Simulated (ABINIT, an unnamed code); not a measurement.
# Converging GW for AlP (F-43m) in ABINIT

Wanted: a converged G0W0 gap of AlP (F-43m), or an estimate of the limit.

Main program and level: ABINIT 10.8.3; PBE and many-body steps on it, plane waves.

### 1. Set-up

The structure is cubic, space group F-43m (No. 216). The conventional cell has a = 5.473 Å, b = 5.473 Å, c = 5.473 Å, α = 90.00°, β = 90.00°, γ = 90.00°. Nearest to Al lie 4 P at 2.37 Å. P has 4 Al at 2.37 Å nearest. Farther neighbours are not listed.

The cell and positions are those that the Materials Project relaxed with its own functionals (PBE, PBE+U or r2SCAN), kept fixed.

### 2. Empty states on the mesh, 6×6×6 mesh, 756 bands

This step: ABINIT 10.8.3; DFT, PBE, plane waves, norm-conserving pseudopotentials.

The sums over transitions need many empty states on a uniform mesh; this step solves for them.

run.abi

```
acell 3*1.0 Angstrom
rprim 
  -0.000000000000 2.736483713000 2.736483713000
  2.736483713000 -0.000000000000 2.736483713000
  2.736483713000 2.736483713000 -0.000000000000
ntypat 2
znucl 13 15
natom 2
typat 1 2
xred 
  0.000000000000 0.000000000000 0.000000000000
  0.750000000000 0.750000000000 0.750000000000
pp_dirpath "pseudos"
pseudos "Al.upf, P.upf"
ecut 18
ngkpt 6 6 6
nshiftk 1
shiftk 0 0 0
kptopt 1
chksymbreak 0
irdden 1
istwfk *1
nband 756
prtvol 0
optdriver 6
gwr_task "HDIAGO"
paral_kgb 0
occopt 1
indata_prefix "in"
outdata_prefix "out"
tmpdata_prefix "tmp"
```

Launch:

```console
$ OMP_NUM_THREADS=1 mpirun -n 8 abinit run.abi > log
```

The program printed:

```text
.Version 10.8.3 of ABINIT. v10.8.2 released Aug 2026.

 Symmetries : space group F-4 3 m (#216); Bravais cF (face-center cubic)
[... echo of the input left out ...]
== DATASET  1 ==================================================================
-   mpi_nproc: 8, omp_nthreads: 1 (-1 if OMP is not activated)

--- !DatasetInfo
iteration_state: {dtset: 1, }
dimensions: {natom: 2, nkpt: 16, mband: 756, nsppol: 1, nspinor: 1, nspden: 1, mpw: 1018, }
cutoff_energies: {ecut:  18.0, pawecutdg:  -1.0, }
[...]
Indirect band gap semiconductor
 Fundamental gap:     1.587 (eV)
   VBM:     3.774 (eV) at k: [ 0.0000E+00,  0.0000E+00,  0.0000E+00]
   CBM:     5.362 (eV) at k: [ 5.0000E-01,  5.0000E-01,  0.0000E+00]
 Direct gap:         3.223 (eV) at k: [ 0.0000E+00,  0.0000E+00,  0.0000E+00]

== END DATASET(S) ==============================================================
================================================================================

 -outvars: echo values of variables after computation  --------
           etotal      0.0000000000E+00
            nband         756
             nkpt          16
          spgroup         216
 [... the other variables as echoed above ...]

 Calculation completed.
```

Elapsed: 5.8 s, on 8 MPI ranks of Arm Neoverse V2, shared host; peak memory 0.95 GiB; 45 s of CPU time.

Numbers from this step:

* gap: 1.587 eV
* k of the valence top: 0, 0, 0
* k of the conduction bottom: 0.5, 0.5, 0
* least direct gap: 3.223 eV
* k points computed: 16
* lowest point of the top converged band, above the valence top: 383.3628 eV

On this mesh the gap is 1.587 eV.

The density comes from a self-consistent run that is not shown.

### 3. Screening, 6×6×6 mesh, 97 bands, screening to 152.4 eV

The RPA dielectric matrix is built and inverted for each q.

This step: RPA screening on PBE, plane waves, norm-conserving pseudopotentials.

run.abi: that of step 2 with these lines changed.

```diff
@@ -20,10 +20,11 @@
 chksymbreak 0
-irdden 1
 istwfk *1
-nband 756
-prtvol 0
-optdriver 6
-gwr_task "HDIAGO"
-paral_kgb 0
 occopt 1
+irdwfk 1
+optdriver 3
+nband 97
+ecuteps 5.6
+inclvkb 2
+awtr 1
+symchi 1
 indata_prefix "in"
```

The program printed:

```text
.Version 10.8.3 of ABINIT. v10.8.2 released Aug 2026.

 Symmetries : space group F-4 3 m (#216); Bravais cF (face-center cubic)
[... echo of the input left out ...]
== DATASET  1 ==================================================================
-   mpi_nproc: 8, omp_nthreads: 1 (-1 if OMP is not activated)

--- !DatasetInfo
iteration_state: {dtset: 1, }
dimensions: {natom: 2, nkpt: 16, mband: 97, nsppol: 1, nspinor: 1, nspden: 1, mpw: 1018, }
cutoff_energies: {ecut:  18.0, pawecutdg:  -1.0, }
electrons: {nelect:   8.00000000E+00, charge:   0.00000000E+00, occopt:   1.00000000E+00, tsmear:   1.00000000E-02, }

 SCREENING: Calculation of the susceptibility and dielectric matrices

 Based on a program developped by R.W. Godby, V. Olevano, G. Onida, and L. Reining.
 Incorporated in ABINIT by V. Olevano, G.-M. Rignanese, and M. Torrent.
.Using double precision arithmetic ; gwpc =  8

[... cell and pseudopotentials left out ...]
--------------------------------------------------------------------------------

 ==== K-mesh for the wavefunctions ====
 Number of points in the irreducible wedge :    16
[... list of points left out ...]
 Together with 24 symmetry operations and time-reversal symmetry
 yields   216 points in the full Brillouin Zone.

 ==== Q-mesh for the screening function ====
 Number of points in the irreducible wedge :    16
[... list of points left out ...]
 Together with 24 symmetry operations and time-reversal symmetry
 yields   216 points in the full Brillouin Zone.

 setmesh: FFT mesh size selected  =    24x   24x   24
          total number of points  =        13824

 vcoul_init : cutoff-mode = AUXILIARY_FUNCTION
 q-points for optical limit:   1
     1)      0.000010    0.000020    0.000030

- screening: taking advantage of time-reversal symmetry
- Maximum band index for partially occupied states nbvw = 4
- Remaining bands to be divided among processors   nbcw = 93
- Number of bands treated by each node ~11

 Number of electrons calculated from density =    8.0000; Expected =    8.0000
 average of density, n =  0.028926
 r_s =    2.0209
 omega_plasma =   16.4058 [eV]

 calculating chi0 at frequencies [eV] :
  1    0.000000E+00    0.000000E+00
  2    0.000000E+00    1.640582E+01

--------------------------------------------------------------------------------
  q-point number  1        q = ( 0.000000, 0.000000, 0.000000) [r.l.u.]
--------------------------------------------------------------------------------
[... chi0 elements left out ...]
 For q-point:  0.000010 0.000020 0.000030
  dielectric constant =   8.3289
  dielectric constant without local fields =   9.5860

  Average fulfillment of the sum rule on Im[epsilon] for q-point    1 :     87.79  [%]
[... wings left out ...]
  q-point number  2        q = ( 0.166667, 0.000000, 0.000000) [r.l.u.]
--------------------------------------------------------------------------------
[... chi0 elements left out ...]
  Average fulfillment of the sum rule on Im[epsilon] for q-point    2 :     91.92  [%]

 [... 14 further q-points ...]
```

Elapsed: 20 s, on 8 MPI ranks; peak memory 1.1 GiB.

Numbers from this step:

| Property | Result |
| --- | --- |
| ε∞ with local fields, on this mesh, along the program's q direction | 8.329 |
| the same without local fields | 9.586 |
| plasma frequency | 16.41 eV |
| plane waves in the screening matrix | 169 |

Local fields lower ε∞ by 13 %.

### 4. 97 bands, 152.4 eV

The self-energy is evaluated for the states that the input lists, and the levels follow from it, in one-shot runs by the linearised quasiparticle equation.

This step: G0W0 on PBE, plane waves, norm-conserving pseudopotentials.

run.abi: that of step 3 with these lines changed.

```diff
@@ -23,8 +23,17 @@
 irdwfk 1
-optdriver 3
+optdriver 4
 nband 97
+gwcalctyp 0
+ecutsigx 18
+symsigma 1
+nkptgw 2
+kptgw 
+  0.0000000000 0.0000000000 0.0000000000
+  0.5000000000 0.5000000000 0.0000000000
+bdgw 
+  2 8
+  3 6
 ecuteps 5.6
-inclvkb 2
-awtr 1
-symchi 1
+irdscr 1
+ppmodel 1
 indata_prefix "in"
```

The program printed:

```text
.Version 10.8.3 of ABINIT. v10.8.2 released Aug 2026.

 Symmetries : space group F-4 3 m (#216); Bravais cF (face-center cubic)
[... echo of the input left out ...]
== DATASET  1 ==================================================================
-   mpi_nproc: 8, omp_nthreads: 1 (-1 if OMP is not activated)

--- !DatasetInfo
iteration_state: {dtset: 1, }
dimensions: {natom: 2, nkpt: 16, mband: 97, nsppol: 1, nspinor: 1, nspden: 1, mpw: 1018, }
cutoff_energies: {ecut:  18.0, pawecutdg:  -1.0, }
electrons: {nelect:   8.00000000E+00, charge:   0.00000000E+00, occopt:   1.00000000E+00, tsmear:   1.00000000E-02, }

 SIGMA: Calculation of the GW corrections

 Based on a program developped by R.W. Godby, V. Olevano, G. Onida, and L. Reining.
 Incorporated in ABINIT by V. Olevano, G.-M. Rignanese, and M. Torrent.
.Using double precision arithmetic ; gwpc =  8

[... cell and pseudopotentials left out ...]
--------------------------------------------------------------------------------

 ==== K-mesh for the wavefunctions ====
 Number of points in the irreducible wedge :    16
[... list of points left out ...]
 Together with 24 symmetry operations and time-reversal symmetry
 yields   216 points in the full Brillouin Zone.

 ==== Q-mesh for screening function ====
 Number of points in the irreducible wedge :    16
[... list of points left out ...]
 Together with 24 symmetry operations and time-reversal symmetry
 yields   216 points in the full Brillouin Zone.

 vcoul_init : cutoff-mode = AUXILIARY_FUNCTION
 q-points for optical limit:   1
     1)      0.000010    0.000020    0.000030
 setmesh: FFT mesh size selected  =    27x   27x   27
          total number of points  =        19683

 Number of electrons calculated from density =    8.0000; Expected =    8.0000
 average of density, n =  0.028926
 r_s =    2.0209
 omega_plasma =   16.4058 [eV]

 === KS Band Gaps ===
  >>>> For spin  1
   Minimum direct gap =   3.2230 [eV], located at k-point      :   0.0000  0.0000  0.0000
   Fundamental gap    =   1.5875 [eV], Top of valence bands at :   0.0000  0.0000  0.0000
                                       Bottom of conduction at :   0.5000  0.5000  0.0000
 SIGMA fundamental parameters:
 PLASMON POLE MODEL  1
 number of plane-waves for SigmaX                  965
 number of plane-waves for SigmaC and W            169
 number of plane-waves for wavefunctions           965
 number of bands                                    97
 number of independent spin polarizations            1
 number of spinorial components                      1
 number of k-points in IBZ                          16
 number of q-points in IBZ                          16
 number of symmetry operations                      24
 number of k-points in BZ                          216
 number of q-points in BZ                          216
 number of frequencies for dSigma/dE                 9
 frequency step for dSigma/dE [eV]                0.25
 number of omega for Sigma on real axis              0
 max omega for Sigma on real axis  [eV]           0.00
 zcut for avoiding poles [eV]                     0.10

 EPSILON^-1 parameters (SCR file):
 dimension of the eps^-1 matrix on file            169
 dimension of the eps^-1 matrix used               169
 number of plane-waves for wavefunctions           965
 number of bands                                    97
 number of q-points in IBZ                          16
 number of frequencies                               2
 number of real frequencies                          1
 number of imag frequencies                          1

 matrix elements of self-energy operator (all in [eV])

 Perturbative Calculation

--- !SelfEnergy_ee
iteration_state: {dtset: 1, }
kpoint     : [   0.000,    0.000,    0.000, ]
spin       : 1
KS_gap     :    3.223
QP_gap     :    4.115
Delta_QP_KS:    0.892
data: !SigmaeeData |
     Band     E0 <VxcDFT>   SigX SigC(E0)      Z dSigC/dE  Sig(E)    E-E0       E
        2   3.774 -11.875 -14.037   1.256   0.765  -0.308 -12.567  -0.693   3.081
        3   3.774 -11.875 -14.037   1.256   0.765  -0.308 -12.567  -0.693   3.081
        4   3.774 -11.875 -14.037   1.256   0.765  -0.308 -12.567  -0.693   3.081
        5   6.997 -10.060  -5.680  -4.125   0.779  -0.283  -9.861   0.199   7.196
        6   8.322  -9.522  -4.977  -4.227   0.776  -0.289  -9.276   0.247   8.569
        7   8.322  -9.522  -4.977  -4.227   0.776  -0.289  -9.276   0.247   8.569
        8   8.322  -9.522  -4.977  -4.227   0.776  -0.289  -9.276   0.247   8.569

--- !SelfEnergy_ee
iteration_state: {dtset: 1, }
kpoint     : [   0.500,    0.500,    0.000, ]
spin       : 1
KS_gap     :    3.678
QP_gap     :    4.556
Delta_QP_KS:    0.878
data: !SigmaeeData |
     Band     E0 <VxcDFT>   SigX SigC(E0)      Z dSigC/dE  Sig(E)    E-E0       E
        3   1.684 -10.943 -13.997   1.978   0.754  -0.327 -11.754  -0.811   0.872
        4   1.684 -10.943 -13.997   1.978   0.754  -0.327 -11.754  -0.811   0.872
        5   5.362  -8.272  -4.607  -3.581   0.793  -0.260  -8.205   0.067   5.429
        6   6.246  -8.990  -5.063  -3.678   0.790  -0.267  -8.794   0.196   6.442

== END DATASET(S) ==============================================================
================================================================================

 -outvars: echo values of variables after computation  --------
           etotal      0.0000000000E+00
            nband          97
             nkpt          16
          spgroup         216
 [... the other variables as echoed above ...]

 Calculation completed.
```

The job ended after 6 s (8 MPI ranks; peak memory 1 GiB; 47 s of CPU time).

Numbers from this step:

| Property | Result |
| --- | --- |
| G0W0 gap on the points computed | 2.348 eV |
| starting gap on the mesh | 1.587 eV |
| k of the valence top | 0, 0, 0 |
| k of the conduction bottom | 0.5, 0.5, 0 |
| Z at the valence top | 0.765 |
| Z at the conduction bottom | 0.793 |
| least direct G0W0 gap on the computed points | 4.115 eV |

The gap on the mesh goes from 1.59 eV to 2.35 eV, a correction of +0.76 eV.

### 5. Screening, 6×6×6 mesh, 307 bands, screening to 283 eV

This step: RPA screening on PBE, plane waves, norm-conserving pseudopotentials.

run.abi: that of step 4 with these lines changed.

```diff
@@ -23,17 +23,8 @@
 irdwfk 1
-optdriver 4
-nband 97
-gwcalctyp 0
-ecutsigx 18
-symsigma 1
-nkptgw 2
-kptgw 
-  0.0000000000 0.0000000000 0.0000000000
-  0.5000000000 0.5000000000 0.0000000000
-bdgw 
-  2 8
-  3 6
-ecuteps 5.6
-irdscr 1
-ppmodel 1
+optdriver 3
+nband 307
+ecuteps 10.4
+inclvkb 2
+awtr 1
+symchi 1
 indata_prefix "in"
```

The program printed:

```text
.Version 10.8.3 of ABINIT. v10.8.2 released Aug 2026.

 Symmetries : space group F-4 3 m (#216); Bravais cF (face-center cubic)
[... echo of the input left out ...]
== DATASET  1 ==================================================================
-   mpi_nproc: 8, omp_nthreads: 1 (-1 if OMP is not activated)

--- !DatasetInfo
iteration_state: {dtset: 1, }
dimensions: {natom: 2, nkpt: 16, mband: 307, nsppol: 1, nspinor: 1, nspden: 1, mpw: 1018, }
cutoff_energies: {ecut:  18.0, pawecutdg:  -1.0, }
electrons: {nelect:   8.00000000E+00, charge:   0.00000000E+00, occopt:   1.00000000E+00, tsmear:   1.00000000E-02, }

 SCREENING: Calculation of the susceptibility and dielectric matrices

 Based on a program developped by R.W. Godby, V. Olevano, G. Onida, and L. Reining.
 Incorporated in ABINIT by V. Olevano, G.-M. Rignanese, and M. Torrent.
.Using double precision arithmetic ; gwpc =  8

[... cell and pseudopotentials left out ...]
--------------------------------------------------------------------------------

 ==== K-mesh for the wavefunctions ====
 Number of points in the irreducible wedge :    16
[... list of points left out ...]
 Together with 24 symmetry operations and time-reversal symmetry
 yields   216 points in the full Brillouin Zone.

 ==== Q-mesh for the screening function ====
 Number of points in the irreducible wedge :    16
[... list of points left out ...]
 Together with 24 symmetry operations and time-reversal symmetry
 yields   216 points in the full Brillouin Zone.

 setmesh: FFT mesh size selected  =    25x   25x   25
          total number of points  =        15625

 vcoul_init : cutoff-mode = AUXILIARY_FUNCTION
 q-points for optical limit:   1
     1)      0.000010    0.000020    0.000030

- screening: taking advantage of time-reversal symmetry
- Maximum band index for partially occupied states nbvw = 4
- Remaining bands to be divided among processors   nbcw = 303
- Number of bands treated by each node ~37

 Number of electrons calculated from density =    8.0000; Expected =    8.0000
 average of density, n =  0.028926
 r_s =    2.0209
 omega_plasma =   16.4058 [eV]

 calculating chi0 at frequencies [eV] :
  1    0.000000E+00    0.000000E+00
  2    0.000000E+00    1.640582E+01

--------------------------------------------------------------------------------
  q-point number  1        q = ( 0.000000, 0.000000, 0.000000) [r.l.u.]
--------------------------------------------------------------------------------
[... chi0 elements left out ...]
 For q-point:  0.000010 0.000020 0.000030
  dielectric constant =   8.3297
  dielectric constant without local fields =   9.5864

  Average fulfillment of the sum rule on Im[epsilon] for q-point    1 :     94.76  [%]
[... wings left out ...]
  q-point number  2        q = ( 0.166667, 0.000000, 0.000000) [r.l.u.]
--------------------------------------------------------------------------------
[... chi0 elements left out ...]
  Average fulfillment of the sum rule on Im[epsilon] for q-point    2 :     95.09  [%]

 [... 14 further q-points ...]
```

Wall time 2.6 min (8 MPI ranks); peak memory 2.6 GiB.

This step gave:

```yaml
eps_infinity_with_local_fields_on_this_mesh_along_the_program_s_q_direction: 8.330
the_same_without_local_fields: 9.586
plasma_frequency: 16.41 eV
plane_waves_in_the_screening_matrix: 459
```

[end of part 1 of 2]

[Paths, hosts, dates, memory and timing lines, banners, echoed tables and standing remarks are left out of the program output.]

[Logs are printed without paths, hosts, clocks, repeated set-up lines and the standing remarks that a program may print on its own settings, such as how far it seeks lower states.]

[Runs of the session that timed out or met a known fault of the program may be left out.]

[Hosts, paths, dates, database ids (printed as entryN), source tags and the programs' standing remarks are cut or masked in the printed files.]

[G0W0 gaps are taken among the corrected bands and points alone; a level outside them can change the order at an edge.]

[Where the unnamed code stands beside ABINIT at settings called matched, ABINIT's density can come from a denser mesh and the files from another edition; pairs whose starting gaps differed by over 0.03 eV were left out, so agreement reads better than it is.]
